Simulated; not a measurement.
Two G0W0 runs on In2Se3 (layers cut from the bulk crystal).

The cell holds 5 atoms: 3 Se and 2 In. Its edges and angles: a = 3.964 Å, b = 3.965 Å, c = 36.100 Å, α = 90.0°, β = 90.0°, γ = 120.0°. It derives from In2Se3. Vacuum lies along c.

```xyz
5
Lattice="3.9643 0.0008 0.0000 -1.9830 3.4330 0.0000 0.0000 0.0000 36.1000" Properties=species:S:1:pos:R:3
Se    0.0045    2.2978   14.8330
In    1.9869    1.1538   16.1879
Se    0.0053    0.0091   18.0500
In    0.0050    2.2983   19.9121
Se    1.9874    1.1542   21.2670
```

The structure was relaxed with PBE-D3(BJ). The runs that relaxed it are not among those shown. PAW set soft_2, made with PBE.

The first (start PBE, 3×3×1 mesh, 371 empty bands, screening to 48 eV; 1 × NVIDIA H100 80GB HBM3 (shared by 6 runs) with 3 threads of AMD EPYC 7R13 (Zen 3), shared host) gave, on its mesh: starting gap 1.12 eV, G0W0 gap 1.52 eV, mean of 1 + 4πα/V (set by the cell height) 4.83, 19 s.

**Question.** The second changes mesh from 3×3×1 to 6×6×1. What does it give?

It gave: starting gap 0.47 eV, G0W0 gap 1.01 eV, mean of 1 + 4πα/V (set by the cell height) 3.68, 2 min. The G0W0 gap moves by −0.51 eV, −0.65 eV from the start and +0.14 eV from the correction. Σc changes by −0.46 eV at the valence top and +0.67 eV at the conduction bottom, and Σx − Vxc between them by −0.99 eV.

Limits: not at the basis limit; coarse mesh for a sheet; no spin-orbit coupling.

[Paths, hosts, dates, memory and timing lines, banners, echoed tables and standing remarks are left out of the program output.]

[Logs are printed without paths, hosts, clocks, repeated set-up lines and the standing remarks that a program may print on its own settings, such as how far it seeks lower states.]

[Runs of the session that timed out or met a known fault of the program may be left out.]

[Cells called generated may have been cut or substituted from an entry of the Crystallography Open Database or the Materials Project.]

[Hosts, paths, dates, database ids (printed as entryN), source tags and the programs' standing remarks are cut or masked in the printed files.]
